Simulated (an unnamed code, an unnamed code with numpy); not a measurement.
# YN: the band gap under zero-point and thermal motion, part 4 of 4

Wanted: the zero-point renormalisation and temperature dependence of the gap of YN.

unnamed code; DFT PBE, scalar-relativistic, plane waves, PAW; PAW set soft_1.

So far. Step 7 (Displaced supercell, sign 1): The run ends at a pressure of 3.86 GPa, with forces up to 1.6 eV/Å. Step 8 (Thermal line, sign -1): The run ends at a pressure of 3.86 GPa, with forces up to 1.6 eV/Å.

### 10. Another volume, V/V0 0.985

A slightly different volume, for the modes' and the gap's change with it.

This step: DFT PBE, scalar-relativistic, plane waves, PAW; PAW set soft_1 (unnamed code).

System of this step: YN. Symmetry: Fm-3m, No. 225, cubic system. The conventional cell has a = 4.852 Å, b = 4.852 Å, c = 4.852 Å, α = 90.00°, β = 90.00°, γ = 90.00°. Nearest to Y lie 6 N at 2.43 Å. Nearest to N lie 6 Y at 2.43 Å. Farther neighbours and most contacts between anions are not listed.

Input file input.yaml:

```yaml
crystal:
  lattice:
    - [0.0, 2.4262460243, 2.4262460243]
    - [2.4262460243, 0.0, 2.4262460243]
    - [2.4262460243, 2.4262460243, 0.0]
  atoms:
    - { symbol: "Y", position: [0.0, 0.0, 0.0] }
    - { symbol: "N", position: [0.5, 0.5, 0.5] }
kpoints:
  mp_grid: { grid: [12, 12, 12] }
hamiltonian:
  xc: pbe
  pseudopotentials: { kind: paw, paw: { folder: soft_1 } }
scf:
  occupations: { method: fixed }
output:
  forces: true
  stress: true
  eigenvalues: true
```

Launch:

```
dft run input.yaml --threads 4 --pin off --max-ram 10240MiB --backend cpu --events-out ev --progress --plain --runs-dir out
```

Numbers of over 12 decimals in the logs are rounded to 6 here.

What it wrote:

```text
[...]
Crystal: 2 atoms, lattice volume = 28.565 Å³
Basis set: ecut = 420 eV, 537 PW (Γ), exchange–correlation on 48×48×48 points (8 copies of the dense FFT grid, shifted against one another)
Bands: 12, of which v1, the nominal top of the filled ones, is band 8 counted from 1 (7 counted from 0)
Symmetry: 48 space group operations
[...]
k-points: 72 of 1728
[...]
SCF iter   1: F=—  HF=-4236.234795 eV  |F-HF|=—  |Δ(HF+E_count)|=         —  Δρ=5.03e-2  dr2=9.88e-1  ethr=3.10e-3  ⟨swp⟩=4.0  Hψ=4135  notcnv=0  defer=101
[...]
SCF iter   7: F=-4236.086997 eV  HF=-4236.086997 eV  |F-HF|=4.99e-10  |Δ(HF+E_count)|=   7.11e-8  Δρ=1.79e-6  dr2=6.35e-10  ethr=6.25e-10  ⟨swp⟩=6.1  Hψ=3866  notcnv=0
SCF 1 converged in 7 iterations: F = -4236.086997 eV  dr2 = 6.35e-10
[...]
SCF converged after 7 iterations
Free energy (F): -4236.086997 eV
[...]
Internal energy: -4236.086997 eV  (E = F + TS)
E sigma→0 (E₀):  -4236.086997 eV
Fermi energy:    12.336383 eV
[...]
--- Stress (GPa, compression-positive) ---
        5.626501       0.000000      -0.000000
       -0.000000       5.626501      -0.000000
        0.000000       0.000000       5.626501
  P = ⅓ Tr σ = 5.6265 GPa (56.265 kbar)
--- Band table (eV; the first three rows and the last of 72) ---
  k-point 0: bands = [... 4 lower, -0.6092, 12.3364, 12.3364, 12.3364, 15.5142, 15.5142, 15.5142, 16.7142]
  k-point 1: bands = [... 4 lower, -0.4800, 11.8819, 12.0841, 12.0841, 15.5747, 15.6917, 15.6917, 17.1243]
  k-point 2: bands = [... 4 lower, -0.1358, 10.9144, 11.5232, 11.5232, 15.7229, 16.1733, 16.1733, 18.0756]
  k-point 71: bands = [... 4 lower, 0.3209, 10.1458, 10.8106, 10.8106, 16.3977, 16.3977, 19.8516, 20.4519]
```

The job ended after 0.39 s (4 threads of Arm Neoverse V2, shared host; peak memory 0.26 GiB).

Numbers from this step:

```yaml
free_energy: -4236.0870 eV
pressure: 5.627 GPa
energy_per_atom: -2118.0435 eV
volume_per_atom: 14.28 Å³/atom
gap_on_the_ground_state_mesh: 0.1504 eV
direct_gap_on_the_ground_state_mesh: 0.5202 eV
```

For the gap on the ground-state mesh, step 2 gave 0.177 eV; this run, with occupations fixed and V/V0 0.985, gives 0.150 eV.

### 11. Band edges at this volume, V/V0 0.985

input.yaml, the sections that differ from step 10:

```yaml
scf:
  occupations: { method: gaussian, width: 0.01 }
  n_extra_bands: 8
output:
  eigenvalues: true
  eigenstates: { kpoints: [[0.0, 0.0, 0.0], [0.0, 0.5, 0.5]] }
checkpoint:
  read: start.run
  write: ck
  compress: false
  write_wavefunctions: false
  write_every: 100000
# crystal, kpoints, hamiltonian: as in step 10
```

What it wrote:

```text
[...]
Crystal: 2 atoms, lattice volume = 28.565 Å³
Basis set: ecut = 420 eV, 537 PW (Γ)
Bands: 16, of which v1, the nominal top of the filled ones, is band 8 counted from 1 (7 counted from 0)
Symmetry: 48 space group operations
[...]
k-points: 72 of 1728
[...]
SCF iter   6: F=-4236.086995 eV  HF=-4236.086995 eV  |F-HF|=1.82e-12  |Δ(HF+E_count)|=  1.82e-12  Δρ=1.63e-8  dr2=7.59e-14  ethr=1.00e-12  ⟨swp⟩=1.0  Hψ=2592  notcnv=0
SCF 1 converged in 6 iterations: F = -4236.086995 eV  dr2 = 7.59e-14
[...]
SCF converged after 6 iterations
Free energy (F): -4236.086995 eV
[...]
Internal energy: -4236.086995 eV  (E = F + TS)
E sigma→0 (E₀):  -4236.086995 eV
Fermi energy:    12.411615 eV
[...]
--- Band table (eV; the first three rows and the last of 72) ---
  k-point 0: bands = [... 4 lower, -0.6092, 12.3364, 12.3364, 12.3364, 15.5142, 15.5142, 15.5142, 16.7143, ... 4 higher]
  k-point 1: bands = [... 4 lower, -0.4800, 11.8819, 12.0841, 12.0841, 15.5747, 15.6917, 15.6917, 17.1244, ... 4 higher]
  k-point 2: bands = [... 4 lower, -0.1358, 10.9144, 11.5232, 11.5232, 15.7229, 16.1733, 16.1733, 18.0756, ... 4 higher]
  k-point 71: bands = [... 4 lower, 0.3209, 10.1459, 10.8107, 10.8107, 16.3977, 16.3977, 19.8516, 20.4519, ... 4 higher]
```

Wall time 0.47 s (4 threads); peak memory 0.26 GiB; 1.4 s of CPU time.

This step gave:

```yaml
direct_gap_on_the_ground_state_mesh: 0.5201 eV
```

From the run's Fermi level; bands 1 to 8 are filled. Levels at the listed points:

```
k1   k2   k3  band 6 (eV)  band 7 (eV)  band 8 (eV)  band 9 (eV)  band 10 (eV)  band 11 (eV)
 0    0    0      -0.0752      -0.0752      -0.0752        3.103         3.103         3.103
 0  0.5  0.5       -1.528      -0.4449      -0.4449       0.0752         6.928         7.386
```

### 12. Phonons, V/V0 0.985

input.yaml, the sections that differ from step 11:

```yaml
scf:
  occupations: { method: fixed }
output:
  eigenvalues: true
phonons:
  method: dfpt
  qmesh: [3, 3, 3]
  temperatures: { t_max: 1000, t_step: 50 }
  qpath:
    path:
      - [[0.0, 0.0, 0.0], [0.5, 0.0, 0.5], [0.625, 0.25, 0.625]]
      - [[0.375, 0.375, 0.75], [0.0, 0.0, 0.0], [0.5, 0.5, 0.5], [0.5, 0.25, 0.75], [0.5, 0.0, 0.5]]
    npoints: 10
# crystal, kpoints, hamiltonian: as in step 11
# checkpoint: removed
```

What it wrote:

```text
[...]
Crystal: 2 atoms, lattice volume = 28.565 Å³
Basis set: ecut = 420 eV, 537 PW (Γ), exchange–correlation on 48×48×48 points (8 copies of the dense FFT grid, shifted against one another)
Bands: 12, of which v1, the nominal top of the filled ones, is band 8 counted from 1 (7 counted from 0)
Symmetry: 48 space group operations
k-points: 72 of 1728
[...]
optical modes at Γ + LO–TO along q̂ = [0.0000, 1.0000, 0.0000]:
      ω (cm⁻¹)  modes    IR ((D/Å)²/amu)
        187.53      2            83.6021
        510.59      1            41.8011
  optical modes at Γ + LO–TO along q̂ = [0.0000, 0.0000, 1.0000]:
      ω (cm⁻¹)  modes    IR ((D/Å)²/amu)
        187.53      2            83.6021
        510.59      1            41.8011
--- Phonons (arbitrary-q DFPT): 4 irreducible q on the 3×3×3 mesh ---
[...]
interpolated dispersion: 63 rows × 6 modes
[...]
[key lines of the parts left out:]
SCF converged after 8 iterations
Free energy (F): -4236.086997 eV
Fermi energy:    12.336400 eV
```

Elapsed: 45 s, on 4 threads; peak memory 1 GiB; 2.9 min of CPU time.

LO-TO term included. Phonon branches along the path, in cm⁻¹:

```
    point  branch 1  branch 2  branch 3  branch 4  branch 5  branch 6
        Γ         0         0         0       188       188       511
  halfway       127       127       201       270       270       537
        X       168       168       235       307       307       432
  halfway       168       188       233       322       352       431
        U       166       225       227       355       423       440
jump to K       166       225       227       355       423       440
  halfway       115       143       232       310       345       552
        Γ         0         0         0       188       188       511
  halfway       103       103       208       310       310       548
        L       150       150       314       408       408       589
  halfway       162       184       278       388       406       528
        W       205       213       213       401       401       431
  halfway       184       188       230       344       374       428
        X       168       168       235       307       307       432
```

The phonon branches as a text plot (rows in cm⁻¹):

```
    576 |                                     *******
    552 |    **              *****          **       *
    527 |  **  **           *     ***    ***          *
    503 |**      *                   ****              *
    478 |                  *                            *
    454 |         ***
    429 |            ******                              ********
    405 |                  **                   **************
    380 |               *  *****              **      ***  **
    356 |              * **     *                            **
    331 |              **      *             *                **
    307 |        ******         **          *  ******          **
    282 |       *                ***       *  *      **
    258 |    ***           *****                       **
    233 |   *    **********     * ***     *  *           *  *****
    208 |  *   **       ** **    *  **   *  *           *****
    184 |**  **       **     **      ****            *****  ****
    159 |        ************  *  **       *    ********       **
    135 |   *  **            ****         *   **
    110 |  * **                 **  *       **
     86 |   *                    ***     * *
     61 | **                        **    *
     37 | *                          *  **
     12 |*                            ***
         Γ           X  U|K            Γ         L        W     X
```

On this path the spectrum ends at 589 cm⁻¹ (at L). No branch goes imaginary on this path.

### 13. Another volume, V/V0 1.015

A slightly different volume, for the modes' and the gap's change with it.

The cell differs from the one that the last finished run ended in (a 3.431 → 3.466 Å, b 3.431 → 3.466 Å, c 3.431 → 3.466 Å).

input.yaml, the sections that differ from step 12:

```yaml
crystal:
  lattice:
    - [0.0, 2.4506320405, 2.4506320405]
    - [2.4506320405, 0.0, 2.4506320405]
    - [2.4506320405, 2.4506320405, 0.0]
  atoms:
    - { symbol: "Y", position: [0.0, 0.0, 0.0] }
    - { symbol: "N", position: [0.5, 0.5, 0.5] }
output:
  forces: true
  stress: true
  eigenvalues: true
  write_density: true
  write_potential: true
  elf: true
  volumetric_format: npy
# kpoints, hamiltonian, scf: as in step 12
# phonons: removed
```

What it wrote:

```text
[...]
Crystal: 2 atoms, lattice volume = 29.435 Å³
Basis set: ecut = 420 eV, 561 PW (Γ), exchange–correlation on 48×48×48 points (8 copies of the dense FFT grid, shifted against one another)
Bands: 12, of which v1, the nominal top of the filled ones, is band 8 counted from 1 (7 counted from 0)
Symmetry: 48 space group operations
[...]
k-points: 72 of 1728
[...]
--- Band table (eV; the first three rows and the last of 72) ---
  k-point 0: bands = [... 4 lower, -0.9569, 11.9148, 11.9148, 11.9148, 15.0468, 15.0468, 15.0468, 16.0142]
  k-point 1: bands = [... 4 lower, -0.8386, 11.4630, 11.6727, 11.6727, 15.1031, 15.2182, 15.2182, 16.4285]
  k-point 2: bands = [... 4 lower, -0.5213, 10.5101, 11.1329, 11.1329, 15.2402, 15.6832, 15.6832, 17.3797]
  k-point 71: bands = [... 4 lower, -0.0623, 9.7831, 10.3696, 10.3696, 15.9007, 15.9007, 19.1508, 19.7828]
[key lines of the parts left out:]
SCF converged after 7 iterations
Free energy (F): -4236.103223 eV
Fermi energy:    11.914808 eV
P = ⅓ Tr σ = 0.4731 GPa (4.731 kbar)
```

Run time: 0.48 s. Hardware: 4 threads; peak memory 0.25 GiB; 1.6 s of CPU time.

Numbers from this step:

| Quantity | Value |
| --- | --- |
| free energy | -4236.1032 eV |
| pressure | 0.4731 GPa |
| energy per atom | -2118.0516 eV |
| volume per atom | 14.72 Å³/atom |
| gap on the ground-state mesh | 0.2035 eV |
| direct gap on the ground-state mesh | 0.5983 eV |

Between step 10 and this run (V/V0 1.015) the value for the gap on the ground-state mesh moves from 0.150 eV to 0.203 eV.

### 14. Band edges at this volume, V/V0 1.015

input.yaml, the sections that differ from step 13:

```yaml
scf:
  occupations: { method: gaussian, width: 0.01 }
  n_extra_bands: 8
output:
  eigenvalues: true
  eigenstates: { kpoints: [[0.0, 0.0, 0.0], [0.0, 0.5, 0.5]] }
checkpoint:
  read: start.run
  write: ck
  compress: false
  write_wavefunctions: false
  write_every: 100000
# crystal, kpoints, hamiltonian: as in step 13
```

What it wrote:

```text
[...]
Crystal: 2 atoms, lattice volume = 29.435 Å³
Basis set: ecut = 420 eV, 561 PW (Γ)
Bands: 16, of which v1, the nominal top of the filled ones, is band 8 counted from 1 (7 counted from 0)
Symmetry: 48 space group operations
[...]
k-points: 72 of 1728
[...]
--- Band table (eV; the first three rows and the last of 72) ---
  k-point 0: bands = [... 4 lower, -0.9569, 11.9148, 11.9148, 11.9148, 15.0469, 15.0469, 15.0469, 16.0143, ... 4 higher]
  k-point 1: bands = [... 4 lower, -0.8385, 11.4630, 11.6727, 11.6727, 15.1031, 15.2182, 15.2182, 16.4285, ... 4 higher]
  k-point 2: bands = [... 4 lower, -0.5213, 10.5101, 11.1329, 11.1329, 15.2402, 15.6832, 15.6832, 17.3798, ... 4 higher]
  k-point 71: bands = [... 4 lower, -0.0623, 9.7832, 10.3697, 10.3697, 15.9008, 15.9008, 19.1508, 19.7828, ... 4 higher]
[key lines of the parts left out:]
SCF converged after 6 iterations
Free energy (F): -4236.103222 eV
Fermi energy:    12.016572 eV
```

Run time: 0.48 s. Hardware: 4 threads; peak memory 0.26 GiB; 1.5 s of CPU time.

From the run's Fermi level; bands 1 to 8 are filled. Levels at the listed points:

```
k1   k2   k3  band 6 (eV)  band 7 (eV)  band 8 (eV)  band 9 (eV)  band 10 (eV)  band 11 (eV)
 0    0    0      -0.1017      -0.1017      -0.1017         3.03          3.03          3.03
 0  0.5  0.5       -1.614      -0.4965      -0.4965       0.1017         6.708         7.049
```

### 15. Phonons, V/V0 1.015

input.yaml, the sections that differ from step 14:

```yaml
scf:
  occupations: { method: fixed }
output:
  eigenvalues: true
phonons:
  method: dfpt
  qmesh: [3, 3, 3]
  temperatures: { t_max: 1000, t_step: 50 }
  qpath:
    path:
      - [[0.0, 0.0, 0.0], [0.5, 0.0, 0.5], [0.625, 0.25, 0.625]]
      - [[0.375, 0.375, 0.75], [0.0, 0.0, 0.0], [0.5, 0.5, 0.5], [0.5, 0.25, 0.75], [0.5, 0.0, 0.5]]
    npoints: 10
# crystal, kpoints, hamiltonian: as in step 14
# checkpoint: removed
```

What it wrote:

```text
[...]
Crystal: 2 atoms, lattice volume = 29.435 Å³
Basis set: ecut = 420 eV, 561 PW (Γ), exchange–correlation on 48×48×48 points (8 copies of the dense FFT grid, shifted against one another)
Bands: 12, of which v1, the nominal top of the filled ones, is band 8 counted from 1 (7 counted from 0)
Symmetry: 48 space group operations
k-points: 72 of 1728
[...]
optical modes at Γ + LO–TO along q̂ = [0.0000, 1.0000, 0.0000]:
      ω (cm⁻¹)  modes    IR ((D/Å)²/amu)
        168.58      2            79.2671
        502.09      1            39.6335
  optical modes at Γ + LO–TO along q̂ = [0.0000, 0.0000, 1.0000]:
      ω (cm⁻¹)  modes    IR ((D/Å)²/amu)
        168.58      2            79.2671
        502.09      1            39.6335
--- Phonons (arbitrary-q DFPT): 4 irreducible q on the 3×3×3 mesh ---
[...]
interpolated dispersion: 63 rows × 6 modes
[...]
[key lines of the parts left out:]
SCF converged after 8 iterations
Free energy (F): -4236.103223 eV
Fermi energy:    11.914822 eV
```

Wall time 46 s (4 threads); peak memory 1.1 GiB; 2.9 min of CPU time.

### 16. Thermal expansion and the gap

Mode Grüneisen parameters and the bulk modulus give the expansion, and the volume potential turns it into a shift of the gap.

This step: DFT PBE, scalar-relativistic, plane waves, PAW; PAW set soft_1 (unnamed code with numpy post-processing).

This step gave:

* bulk modulus: 171.8 GPa
* mean Grüneisen: 1.717
* volume deformation potential of the gap: 1.769 eV

Modes matched by rank; isotropic. Lattice part, by row:

```
T (K)  dV/V from the static cell (%)  volume expansion (1e-6/K)  gap shift (meV)
    0                          0.548                          -              9.7
  100                           0.59                       11.5             10.4
  200                           0.76                       20.9             13.4
  300                           0.99                       24.6             17.5
  400                          1.244                       26.1               22
  600                          1.782                       27.4             31.5
  800                          2.336                       27.9             41.3
```

### 17. Results

| Property | Result |
| --- | --- |
| gap shift at 0 K, 3×3×3 cells (54 atoms) | 125 meV ± 11 |
| gap shift at 300 K, 3×3×3 cells (54 atoms) | 237 meV ± 18 |
| gap shift at 600 K, 3×3×3 cells (54 atoms) | 376 meV ± 27 |
| shift by zero-point expansion | 10 meV |
| further shift by expansion from 0 to 300 K | 8 meV |

Zero-point motion shifts the gap of YN by about 125 meV in a supercell of 54 atoms. From 0 to 600 K the vibrations widen the gap by 250 meV at fixed cell, against the usual trend. The crystal is polar: long-wave LO modes that the supercell lacks would add about -65 meV at 0 K by a Fröhlich model. The method is adiabatic and samples the harmonic distribution with a few configurations. The expansion comes from force constants on a 3×3×3 mesh. Spin–orbit coupling is left out, which can shift and split bands of the heavier elements. The cell is held at the given size, where this functional leaves a pressure of 3.0 GPa; gaps, masses and elastic constants belong to that cell. Heavy hole masses rest on level differences of a few meV, which the changing plane-wave count disturbs at this cutoff; they can be off by a quarter.

[Launcher and loader lines and one remark on files are left out of these logs.]

[Logs are printed without paths, hosts, clocks, repeated set-up lines and the standing remarks that a program may print on its own settings, such as how far it seeks lower states.]

[Hosts, paths, dates, database ids (printed as entryN), source tags and the programs' standing remarks are cut or masked in the printed files.]
